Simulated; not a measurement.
# Monolayer InSe: surface electronic structure, part 4 of 4

Aim: the bands that angle-resolved photoemission would see on monolayer InSe, and the vacuum level. Spin–orbit coupling is left out of the bands unless a step names it.

What experiments report for this system:
- Band energy, depth of valence band inversion: VBM (along Gamma-K) above the upper valence band at Gamma: 50 meV (micro-ARPES; exfoliated monolayer under graphene; 100 K; Noisy data; graphene-covered monolayer; inversion depth small compared with its uncertainty). “Indirect to direct gap crossover in two-dimensional InSe revealed by ARPES”, 2019, arxiv:1901.06943.

DFT, PBEsol, plane-wave PAW, default files, scalar-relativistic.

So far, gap on the path (eV): step 4 (field of 0.05 V/Å) 1.62; step 5 (field along the normal (V/Å) 0.1) 1.62; step 7 (field along the normal (V/Å) 0.3) 1.61.

## Step 8: Field of 0.4 V/Å

A field of 0.4 V/Å is put across the sheet, as a gate would, with the atoms held; the dipole correction keeps the images out.

Contents of input.yaml:

```yaml
crystal:
  lattice:
    - [3.9999999999, 0.0, 0.0]
    - [-2.0, 3.4641016151, 0.0]
    - [0.0, 0.0, 20.357712]
  atoms:
    - { symbol: Se, position: [0.3333333333, 0.6666666667, 0.6301631513] }
    - { symbol: In, position: [0.6666666667, 0.3333333333, 0.5676680796] }
    - { symbol: In, position: [0.6666666667, 0.3333333333, 0.4323987296] }
    - { symbol: Se, position: [0.3333333333, 0.6666666667, 0.3699358735] }
kpoints:
  mp_grid: { grid: [6, 6, 1] }
  band_path:
    path:
      - [0.3333333333333, 0.3333333333333, 0.0]
      - [0.0, 0.0, 0.0]
      - [0.5, 0.0, 0.0]
      - [0.3333333333333, 0.3333333333333, 0.0]
    npoints: 16
scf:
  occupations: { method: fermi_dirac, width: 0.02 }
  n_extra_bands: 8
hamiltonian:
  xc: pbesol
  pseudopotentials: { kind: paw }
output:
  forces: true
  write_potential: true
  volumetric_format: []
  fatbands: true
efield:
  axis: 3
  dipole_correction: true
  amplitude: 0.4
```

Run with:

```bash
dft run input.yaml --threads 4 --pin off --max-ram 11264MiB --backend cpu --events-out ev --progress --plain --runs-dir out
```

Numbers of over 12 decimals in the logs are rounded to 6 here.

The program printed:

```text
[...]
Crystal: 4 atoms, lattice volume = 282.085 Å³
Basis set: ecut = 420 eV, 5553 PW (Γ), exchange–correlation on 54×54×288 points (8 copies of the dense FFT grid, shifted against one another)
Bands: 37, of which v1, the nominal top of the filled ones, is band 29 counted from 1 (28 counted from 0)
Symmetry: 6 space group operations
[...]
k-points: 7 of 36 (time reversal used)
[...]
SCF iter   9: F=-21901.150705 eV  HF=-21901.150705 eV  |F-HF|=4.13e-8  |Δ(HF+E_count)|=   9.75e-7  Δρ=4.28e-6  dr2=5.29e-8  ethr=1.72e-10  p=0.220 e·Å  D=1.41e-1 V/Å  ΔV_dip=-2.88 eV  dr2_dipole=3.43e-10  V_vac-E_F(+/−)=7.09/2.94 eV  ⟨swp⟩=18.1  Hψ=2228  notcnv=0
SCF 1 converged in 9 iterations: F = -21901.150705 eV  dr2 = 5.29e-8
[...]
SCF converged after 9 iterations
Free energy (F): -21901.150705 eV
[...]
Internal energy: -21901.150705 eV  (E = F + TS)
E sigma→0 (E₀):  -21901.150705 eV
Fermi energy:    -0.034313 eV
Dipole field:    D = 0.141301 V/Å  (p = 0.220274 e·Å, saw-weighted, corrected)
Work function:   not extracted (applied field tilts the vacuum); planar V_es + V_field profile in the machine report
[...]
--- Forces (eV/Å), atoms counted from 1 ---
  atom   1  Se    -0.00000000    -0.00000000     0.00055220
  atom   2  In     0.00000000     0.00000000     0.11477685
  atom   3  In     0.00000000     0.00000000     0.02084028
  atom   4  Se    -0.00000000    -0.00000000    -0.13612636
  max |Σ_I F_I| component: 4.30e-5 eV/Å
--- Band table (eV; the first three rows and the last of 7) ---
  k-point 0: bands = [... 25 lower, -1.4012, -1.2341, -1.2341, -0.9382, 0.7553, 1.9137, 3.7001, 4.1741, ... 4 higher]
  k-point 1: bands = [... 25 lower, -2.3202, -1.7161, -1.5279, -0.8598, 1.7321, 2.5767, 3.5241, 4.0226, ... 4 higher]
  k-point 2: bands = [... 25 lower, -2.6153, -2.2460, -2.0194, -1.2214, 1.5656, 1.8381, 3.6590, 3.9352, ... 4 higher]
  k-point 6: bands = [... 25 lower, -3.7282, -2.6843, -2.1544, -1.9919, 1.6454, 2.3850, 3.1904, 4.1978, ... 4 higher]
```

Elapsed: 11 s, on 4 threads of Arm Neoverse V2, shared host; peak memory 0.68 GiB; 43 s of CPU time.

This step gave:

```
free energy                         : -21901.1507 eV
Fermi energy                        : -0.03431 eV
gap on the k-mesh                   : 1.615 eV
gap on the path                     : 1.612 eV
least direct gap on the path        : 1.694 eV
valence top on path                 : 0.0026 eV
dipole of the cell along the normal : 0.22 e*A
```

The electronic bands at the labelled points (eV, zero at the valence-band maximum; v1 is the highest filled band, c1 the lowest empty one):

| point | v4 | v3 | v2 | v1 | c1 | c2 |
| --- | --- | --- | --- | --- | --- | --- |
| K | -2.87 | -1.82 | -1.29 | -1.13 | 2.50 | 3.25 |
| halfway | -1.72 | -1.69 | -1.41 | -0.13 | 3.17 | 3.30 |
| Γ | -0.54 | -0.37 | -0.37 | -0.08 | 1.61 | 2.77 |
| halfway | -1.78 | -1.14 | -0.93 | -0.08 | 2.79 | 2.88 |
| M | -1.62 | -1.58 | -1.37 | -0.98 | 2.25 | 2.38 |
| halfway | -2.27 | -1.98 | -1.38 | -0.99 | 2.64 | 2.93 |
| K | -2.87 | -1.82 | -1.29 | -1.13 | 2.50 | 3.25 |

The electronic bands as a text plot (rows in eV):

```
    3.6 |              ++++          +++
    3.3 |++++++++++++++    ++       +   +                    ++++
    2.9 |     +++     ++++   +++++++     +++++           ++++
    2.5 |+++++            +           +++   +++++++++++++++++++++
    2.2 |                  ++       ++         +++++++++
    1.8 |                    +++ +++
    1.4 |                       +
    1.1 |
    0.7 |
    0.4 |
    0.0 |           *************************
   -0.4 |       ****       ***********       **
   -0.7 |    ***         ******* *********     ****
   -1.1 |****         *******       **  *********  **************
   -1.5 |**************  **          ****    ********************
   -1.8 |****    *********            ************    ***********
   -2.2 |    ******   ***                *               **
   -2.6 |  ***********                    ****   *************
   -2.9 |*****               ********         ***          ******
   -3.3 |**            ******        ****                     ***
   -3.6 |             *                  ***
   -4.0 |          ***                      **
   -4.4 |       ***                           ***
   -4.7 |*******                                 ****************
         K                      Γ                    M          K
```

Side by side:

```
              quantity  this run  base run  difference
gap on the k-mesh (eV)    1.6151    1.6184    -0.00328
```

Between step 4 and this run (field along the normal (V/Å) 0.4) the value for the gap on the path moves from 1.62 eV to 1.61 eV.

## Step 9: Summary of results

```json
{
 "ionisation potential": "5.98 eV",
 "electron affinity (Kohn–Sham)": "4.36 eV"
}
```

The valence top of monolayer InSe lies 5.98 eV below the vacuum and the lowest empty level 4.36 eV. The gap on the path is indirect, from a point between K and Γ to Γ. At 21.2 eV the valence spectrum has its highest listed peaks within 9.95 eV at 0.8 eV (Se 4p), 1.5 eV (Se 4p) and 2.7 eV (Se 4p). At 1486.7 eV the valence spectrum has its highest listed peaks within 13 eV at 0.8 eV (Se 4p), 1.5 eV (Se 4p), 2.7 eV (Se 4p), 5.4 eV (mixed, In 5s leading) and 11.4 eV (Se 4s), and the deeper In 4d line at 13.7 eV is higher still (without the spin–orbit splitting that a measurement shows). The shell named is the one with most of the intensity, cross sections included, not always the one with most states there. In the main run, from 1486.7 eV towards hard X-rays the Se 4s share grows by 28 points, as its cross section falls more slowly with photon energy than those of the shells it gains on. With a field of 0.4 V/Å along the normal, the gap stays within 0.02 eV. No difference from the measured values is worked out, since they weren't matched one to one with these outputs. The in-plane lattice is the parent's, not this functional's own, and band edges are sensitive to such strain. Semilocal functionals put filled localised shells such as In 4d too near the top of the filled states. Spin–orbit coupling is left out, which matters for the heavy atoms here. The affinity uses the Kohn–Sham gap, which is too small, so the true affinity is lower and the true ionisation potential usually higher.

[Logs are printed without paths, hosts, clocks, repeated set-up lines and the standing remarks that a program may print on its own settings, such as how far it seeks lower states.]

[Hosts, paths, dates, database ids (printed as entryN), source tags and the programs' standing remarks are cut or masked in the printed files.]

[Maps of the electrostatic potential energy from the program leave out the sawtooth potential of an applied field or a dipole correction, so their vacuum need not be flat; work functions include it.]
